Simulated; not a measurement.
## Cr (Chromium): parallel and opposed starts

Aim: find out whether Cr (Chromium) keeps magnetic moments.

Main program and level: unnamed code; PBE with U = 3.15 eV on Cr d, ortho-atomic projectors; plane waves, U on orthogonalised atomic orbitals unless named otherwise, collinear spin, no spin–orbit coupling.

### Step 1. Starting point

Symmetry: Im-3m, No. 229, cubic system. Conventional cell: a = 2.884 Å, b = 2.884 Å, c = 2.884 Å, α = 90.00°, β = 90.00°, γ = 90.00°. Nearest to Cr lie 8 Cr at 2.50 Å.

As a file:

```cif
data_structure
_symmetry_space_group_name_H-M 'P 1'
_symmetry_Int_Tables_number 1
_cell_length_a 2.4975
_cell_length_b 2.4975
_cell_length_c 2.4975
_cell_angle_alpha 109.471
_cell_angle_beta 109.471
_cell_angle_gamma 109.471
_cell_volume 11.99
loop_
_atom_site_label
_atom_site_type_symbol
_atom_site_fract_x
_atom_site_fract_y
_atom_site_fract_z
_atom_site_occupancy
Cr1 Cr 0.00000 0.00000 0.00000 1
```

### Step 2. Which atoms carry moments

One run in the crystal's own cell, under PBE with U = 3.15 eV on Cr d, ortho-atomic projectors, shows which elements keep a moment. Transition or f elements with 0.3 μB or more enter the spin model; moments induced on other atoms do not.

input.yaml

```yaml
crystal:
  lattice:
    - [-1.44195, 1.44195, 1.44195]
    - [1.44195, -1.44195, 1.44195]
    - [1.44195, 1.44195, -1.44195]
  atoms:
    - { symbol: Cr, position: [0.0, 0.0, 0.0], spin: 2.5 }
magnetization:
  spin_polarized: true
kpoints:
  mp_grid: { grid: [19, 19, 19] }
hamiltonian:
  xc: pbe
  hubbard:
    sites: [{ species: Cr, l: d, u_eff: 3.15 }]
    projectors: ortho-atomic
scf:
  occupations: { method: fermi_dirac, width: 0.1 }
output:
  eigenvalues: true
```

Run with:

```bash
> dft run input.yaml --threads 4 --pin off --max-ram 8192MiB --backend cpu --events-out ev --progress --plain --runs-dir out
```

Numbers of over 12 decimals in the logs are rounded to 6 here.

Output:

```text
Engine: dft, aarch64-unknown-linux-gnu
Pseudopotentials: kind: paw
Pseudopotential: Cr, paw, valence charge 14, recommended cutoff 420 eV (normal), Cr.paw
Functional definition: PBE
  parameter kappa = 0.804
  parameter beta = 0.066725
  exchange = pbe_x(kappa = kappa, mu = beta*pi^2/3)
  correlation = pbe_c(beta = beta)
Crystal: 1 atoms, lattice volume = 11.993 Å³
Basis set: ecut = 420 eV, 225 PW (Γ)
Bands: 13, of which v1, the nominal top of the filled ones, is band 7 counted from 1 (6 counted from 0)
Symmetry: 48 space group operations
Space group: Im-3m (ITA 229), of the structure as read, at distance tolerance 2.3e-5 Å
Magnetic group: BNS 229.140 (UNI 1642), of the structure as read, at distance tolerance 2.3e-5 Å
k-points: 220 of 6859
Non-local potential: Cr, projectors of the file, l = 0: 3, l = 1: 2, l = 2: 3, l = 3: 1
PAW form: soft (Blöchl's): semilocal exchange-correlation on the pseudo side does not see the compensation charge
PAW one-centre angular grid: Cr, 590 points (default); XC on 64 Gauss nodes
Initial density: superposition of atomic densities (chi_scale 0.1, normalization cell)
Starting moments: Σ|m| = 2.5 μB on 1 of 1 site
Initial wavefunctions: pseudopotential atomic-orbital guess
Functional: x = pbe(κ = 0.804, μ = 0.219515), c = pbe(β = 0.066725)
SCF iter   1: F=—  HF=-3374.345256 eV  |F-HF|=—  |Δ(HF+E_count)|=         —  Δρ=2.04e-1 (↑2.04e-1 ↓5.37e-2)  dr2=4.59e0  dr2_m=1.20e0  M=1.605 μB ∫|m|=1.605 μB  β_m=0.30  ethr=3.10e-3  ⟨swp⟩=4.0  Hψ=27156  notcnv=0
preconditioner: auto → none  [metal: Δε(μ)=0.006 eV  Ē_g=11.925 eV  σ=0.100 eV  W_gap=0.01  n_scr=0 (ndim 8)  ℏωp=26.3 eV  f_vac=0.000  D(μ)=1.74/eV (n_scr^D=18)]
SCF iter   2: F=—  HF=-3373.383491 eV  |F-HF|=—  |Δ(HF+E_count)|=   9.62e-1  Δρ=3.60e-2 (↑2.81e-2 ↓3.60e-2)  dr2=6.13e-2  dr2_m=8.47e-2  M=2.115 μB ∫|m|=2.115 μB  β_m=0.30  ethr=3.10e-3  ⟨swp⟩=2.0  Hψ=14589  notcnv=0  defer=271
SCF iter   3: F=—  HF=-3373.403881 eV  |F-HF|=—  |Δ(HF+E_count)|=   2.04e-2  Δρ=2.79e-2 (↑2.46e-2 ↓2.79e-2)  dr2=2.79e-2  dr2_m=6.30e-2  M=2.064 μB ∫|m|=2.064 μB  β_m=0.30  ethr=4.38e-4  ⟨swp⟩=2.0  Hψ=8508  notcnv=0  defer=271
SCF iter   4: F=—  HF=-3373.417265 eV  |F-HF|=—  |Δ(HF+E_count)|=   1.34e-2  Δρ=2.06e-2 (↑1.85e-2 ↓2.06e-2)  dr2=8.49e-4  dr2_m=4.18e-2  M=2.032 μB ∫|m|=2.032 μB  β_m=0.30  ethr=1.99e-4  ⟨swp⟩=2.4  Hψ=9665  notcnv=0  defer=271
SCF iter   5: F=—  HF=-3373.434423 eV  |F-HF|=—  |Δ(HF+E_count)|=   1.72e-2  Δρ=2.13e-2 (↑2.13e-2 ↓1.86e-2)  dr2=8.06e-4  dr2_m=4.34e-2  M=1.961 μB ∫|m|=1.961 μB  β_m=0.30  ethr=6.06e-6  ⟨swp⟩=2.5  Hψ=8277  notcnv=0  defer=271
[...]
SCF 1 converged in 29 iterations: F = -3373.953861 eV  dr2 = 2.01e-11
[...]
Symmetry: 8 space group operations
k-points: 910 of 6859
[...]
Starting moments: Σ|m| = 2.5 μB on 1 of 1 site; this step starts from the density that it was given
[...]
an SCF along what the orbitals of the run's state read of its open shells (or to have them read: on a GPU, or by another smearing), with 40 of the crystal's symmetry operations given up (910 k-points in place of 220), reached no lower state that the run goes on to. This is no proof of a minimum
[...]
an SCF towards Hund's moment on open shells that bore less, with the run's symmetry operations kept, reached no lower state that the run goes on to. This is no proof of a minimum
[...]
an SCF towards Hund's moment on open shells that bore less, with the run's symmetry operations kept, reached no lower state that the run goes on to. This is no proof of a minimum
WARN: the starting moments were not kept: the SCF closed with an absolute magnetisation of 2.0e-6 μB, where they sum to 2.5 μB in size (1 site). That is at most 0.1 of that sum. Measured as dr2_m measures the in/out step, that magnetisation stands 4.5e-12 eV from none, at or under the dr2_threshold of 1.0e-7 eV: it is no larger than a step whose dr2_m would equal this threshold. The system may hold no moment; this SC [...]
SCF converged after 29 iterations
Magnetization: 0.0000 μB (7.0000 up, 7.0000 down)
Absolute magnetization: 0.0000 μB (∫|ρ↑−ρ↓|, with the PAW one-centre terms)
Spin contamination: 0.0000 ħ² per cell (⟨S²⟩ above its minimum at these occupations)
Per-site moments (μB) at R_I (Å): [(1.8138890672843707e-6, 1.030231)]
Free energy (F): -3373.953861 eV
Harris-Foulkes:  -3373.953861 eV  (|F-HF|=9.09e-12)
Internal energy: -3373.932974 eV  (E = F + TS)
E sigma→0 (E₀):  -3373.943417 eV
Entropy (-TS):   -0.020887 eV (-20.887 meV/atom)
Fermi energy:    18.457647 eV
--- Per-component energies (eV) ---
  E_band       = -155.804763
  E_kinetic    = 342.470765
  E_local      = -1207.690434  (includes V_loc(G=0)·N_el)
  E_nonlocal   = 78.249561
  E_hartree    = 524.547060
  E_xc         = -139.929026
  E_vxc        = -178.511235  (∫ρ·V_xc dr)
  E_hubbard    = 3.676800  (on-site DFT+U / exact-exchange correction)
  E_vhub       = -0.810988  (the Hubbard potential's part of the band-sum identity)
  E_paw        = -1194.489063  (= ΣΔE_a)
  E_vpaw       = -238.607121  (= ΣTr[D̂ρ^β])
  E_aug_tail   = 0.000394  (compensation charges beyond the density's cutoff)
  E_ewald      = -1780.769030
  E_smearing   = -0.020887  (= −TS)
  E_closure    = 0.000000  (closes the sum)
  Σ components = -3373.953861   (vs F -3373.953861, Δ=0.00e0)
--- Band table (eV; the first three rows and the last of 440) ---
  k-point 0 ↑: bands = [... 3 lower, -24.0626, 10.8486, 17.3968, 17.3968, 17.3968, 20.1944, 20.1944, 40.5898, ... 2 higher]
  k-point 1 ↑: bands = [... 3 lower, -24.0627, 10.9665, 17.3517, 17.3903, 17.4760, 20.1428, 20.1976, 40.2576, ... 2 higher]
  k-point 2 ↑: bands = [... 3 lower, -24.0630, 11.3113, 17.2231, 17.3658, 17.7090, 20.0121, 20.2084, 39.3444, ... 2 higher]
  k-point 219 ↓: bands = [... 3 lower, -24.6254, 14.9962, 14.9979, 20.5308, 20.5308, 20.5842, 28.5425, 28.9875, ... 2 higher]
Occupation matrices written to <dir>
```

Wall time 27 s (4 threads of Arm Neoverse V1, shared host); peak memory 1.2 GiB.

No atom keeps a moment above 0.05 μB.

The run ends non-magnetic; no element reaches 0.3 μB.

### Step 3. Parallel start

The parallel start is run again with a narrower occupation width, which is kinder to small moments.

Edit input.yaml of step 2 so:

```diff
@@ -17,3 +17,3 @@
 scf:
-  occupations: { method: fermi_dirac, width: 0.1 }
+  occupations: { method: fermi_dirac, width: 0.08 }
 output:
```

Output:

```text
[...]
Crystal: 1 atoms, lattice volume = 11.993 Å³
Basis set: ecut = 420 eV, 225 PW (Γ)
Bands: 13, of which v1, the nominal top of the filled ones, is band 7 counted from 1 (6 counted from 0)
[... 1 set-up line left out ...]
[...]
k-points: 220 of 6859
[...]
Starting moments: Σ|m| = 2.5 μB on 1 of 1 site
[...]
SCF iter   1: F=—  HF=-3374.334872 eV  |F-HF|=—  |Δ(HF+E_count)|=         —  Δρ=2.05e-1 (↑2.05e-1 ↓5.40e-2)  dr2=4.63e0  dr2_m=1.22e0  M=1.594 μB ∫|m|=1.594 μB  β_m=0.30  ethr=3.10e-3  ⟨swp⟩=4.0  Hψ=26970  notcnv=0
[...]
SCF iter  29: F=-3373.950160 eV  HF=-3373.950160 eV  |F-HF|=1.46e-10  |Δ(HF+E_count)|=  8.09e-11  Δρ=1.04e-6 (↑1.04e-6 ↓3.90e-7)  dr2=1.87e-10  dr2_m=1.23e-11  M=-0.000 μB ∫|m|=0.000 μB  ethr=2.20e-11  ⟨swp⟩=1.0  Hψ=14424  notcnv=0
SCF 1 converged in 29 iterations: F = -3373.950160 eV  dr2 = 1.87e-10
[...]
[... 1 set-up line left out ...]
k-points: 910 of 6859
[...]
the search or the solves at the SCF's close seem to have found levels that the self-consistency loop had missed (the run counts 1). By its estimate they hold under 1e-12 electrons; where the run keeps them, the occupations were computed again with them
[...]
SCF converged after 29 iterations
Magnetization: -0.0000 μB (7.0000 up, 7.0000 down)
Absolute magnetization: 0.0000 μB (∫|ρ↑−ρ↓|, with the PAW one-centre terms)
[...]
Per-site moments (μB) at R_I (Å): [(-3.5116150341342264e-6, 1.030231)]
Free energy (F): -3373.950160 eV
[...]
Internal energy: -3373.937195 eV  (E = F + TS)
E sigma→0 (E₀):  -3373.943678 eV
Entropy (-TS):   -0.012965 eV (-12.965 meV/atom)
Fermi energy:    18.457511 eV
[...]
--- Band table (eV; the first three rows and the last of 440) ---
  k-point 0 ↑: bands = [... 3 lower, -24.0644, 10.8485, 17.3949, 17.3949, 17.3949, 20.1942, 20.1942, 40.5900, ... 2 higher]
  k-point 1 ↑: bands = [... 3 lower, -24.0646, 10.9665, 17.3498, 17.3884, 17.4741, 20.1426, 20.1974, 40.2576, ... 2 higher]
  k-point 2 ↑: bands = [... 3 lower, -24.0649, 11.3113, 17.2212, 17.3639, 17.7070, 20.0119, 20.2082, 39.3443, ... 2 higher]
  k-point 219 ↓: bands = [... 3 lower, -24.6273, 14.9967, 14.9984, 20.5286, 20.5286, 20.5819, 28.5423, 28.9873, ... 2 higher]
Occupation matrices written to <dir>
```

Elapsed: 29 s, on 4 threads; peak memory 1.2 GiB; 1.7 min of CPU time.

No atom keeps a moment above 0.05 μB.

The run ends non-magnetic.

### Step 4. Compensated q=(1/2,1/2,1/2) +− start

Some crystals lose a parallel moment but keep an opposed one, so this pattern is tried.

input.yaml, the sections that differ from step 3:

```yaml
crystal:
  lattice:
    - [-2.8839, 2.8839, 2.8839]
    - [0.0, 0.0, 2.8839]
    - [0.0, 2.8839, 0.0]
  atoms:
    - { symbol: Cr, position: [0.0, 0.0, 0.0], spin: 2.5 }
    - { symbol: Cr, position: [0.5, 0.0, 0.0], spin: -2.5 }
output:
  eigenvalues: true
  write_density: true
  write_potential: true
  elf: true
  volumetric_format: npy
# magnetization, kpoints, hamiltonian, scf: as in step 3
```

Output:

```text
[...]
Crystal: 2 atoms, lattice volume = 23.985 Å³
Basis set: ecut = 420 eV, 461 PW (Γ)
Bands: 21, of which v1, the nominal top of the filled ones, is band 14 counted from 1 (13 counted from 0)
[... 1 set-up line left out ...]
[...]
k-points: 220 of 6859
[...]
Starting moments: Σ|m| = 5 μB on 2 of 2 sites
[...]
k-point 1 ↑: bands = [... 10 lower, 14.4078, 16.9577, 16.9594, 17.0099, 21.7137, 21.7613, 23.3317, 23.3449, ... 3 higher]
  k-point 2 ↑: bands = [... 10 lower, 14.5863, 16.8508, 16.8638, 17.0443, 21.5992, 21.7652, 22.8853, 22.9085, ... 3 higher]
  k-point 219 ↓: bands = [... 10 lower, 15.7231, 16.4105, 16.4105, 17.3857, 20.1994, 20.2904, 21.5174, 21.5174, ... 3 higher]
Occupation matrices written to <dir>
[key lines of the parts left out:]
SCF converged after 13 iterations
Magnetization: 0.0000 μB (14.0000 up, 14.0000 down)
Free energy (F): -6750.288056 eV
Fermi energy:    19.308206 eV
```

Run time: 4.1 s. Hardware: 4 threads; peak memory 0.5 GiB; 15 s of CPU time.

Spin moment in the sphere by atom:

| atom | spin moment in the sphere (μB) |
| --- | --- |
| Cr1 | 3.13 |
| Cr2 | -3.13 |

The run ends antiferromagnetic.

### Step 5. Compensated q=(0,0,1/2) +− start

Some crystals lose a parallel moment but keep an opposed one, so this pattern is tried.

This run holds the same structure in another cell (a 4.995 → 2.498 Å, b 2.884 → 2.498 Å, c 2.884 → 4.995 Å, α 90.0 → 109.5°, β 54.7 → 109.5°, γ 54.7 → 109.5°).

input.yaml, the sections that differ from step 4:

```yaml
crystal:
  lattice:
    - [-1.44195, 1.44195, 1.44195]
    - [1.44195, -1.44195, 1.44195]
    - [2.8839, 2.8839, -2.8839]
  atoms:
    - { symbol: Cr, position: [0.0, 0.0, 0.0], spin: 2.5 }
    - { symbol: Cr, position: [0.0, 0.0, 0.5], spin: -2.5 }
kpoints:
  mp_grid: { grid: [20, 20, 10] }
output:
  eigenvalues: true
# magnetization, hamiltonian, scf: as in step 4
```

Output:

```text
[...]
Crystal: 2 atoms, lattice volume = 23.985 Å³
Basis set: ecut = 420 eV, 459 PW (Γ)
Bands: 21, of which v1, the nominal top of the filled ones, is band 14 counted from 1 (13 counted from 0)
[... 1 set-up line left out ...]
[...]
k-points: 616 of 4000
[...]
Starting moments: Σ|m| = 5 μB on 2 of 2 sites
[...]
k-point 1 ↑: bands = [... 10 lower, 15.2648, 17.3240, 17.5251, 18.2758, 19.2715, 20.7870, 21.2173, 23.5557, ... 3 higher]
  k-point 2 ↑: bands = [... 10 lower, 15.2818, 17.4150, 17.5499, 18.2647, 18.3885, 20.8883, 21.1717, 23.5175, ... 3 higher]
  k-point 615 ↓: bands = [... 10 lower, 16.4811, 17.5899, 18.0991, 18.3133, 19.7351, 21.7973, 22.6564, 25.6995, ... 3 higher]
Occupation matrices written to <dir>
[key lines of the parts left out:]
SCF converged after 14 iterations
Magnetization: 0.0000 μB (14.0000 up, 14.0000 down)
Free energy (F): -6749.140684 eV
Fermi energy:    19.438419 eV
```

Elapsed: 9.2 s, on 4 threads; peak memory 0.79 GiB.

Spin moment in the sphere by atom:

| atom | spin moment in the sphere (μB) |
| --- | --- |
| Cr1 | 3.35 |
| Cr2 | -3.35 |

The run ends antiferromagnetic.

### Step 6. Summary of results

| Property | Result |
| --- | --- |
| start “parallel +” | non-magnetic, largest moment 0 μB, 1198.4 meV an atom |
| start “compensated q=(1/2,1/2,1/2) +−” | antiferromagnetic, largest moment 3.13 μB, 0.0 meV an atom |
| start “compensated q=(0,0,1/2) +−” | antiferromagnetic, largest moment 3.35 μB, 578.8 meV an atom |

In words: Cr (Chromium) kept no moment of 0.3 μB in the first parallel run. Of the further starts the lowest ends antiferromagnetic, with moments up to 3.13 μB. Energies are taken at zero occupation width, and those of different cells carry their own mesh errors.

[Logs and program files are shortened in this print: banners, set-up blocks, solver, clock and traceback lines can be left out without a mark of their own.]

[Logs are printed without paths, hosts, clocks, repeated set-up lines and the standing remarks that a program may print on its own settings, such as how far it seeks lower states.]

[Hosts, paths, dates, database ids (printed as entryN), source tags and the programs' standing remarks are cut or masked in the printed files.]

[Where a cell is said to come from a database of computed structures, the database is the Materials Project.]
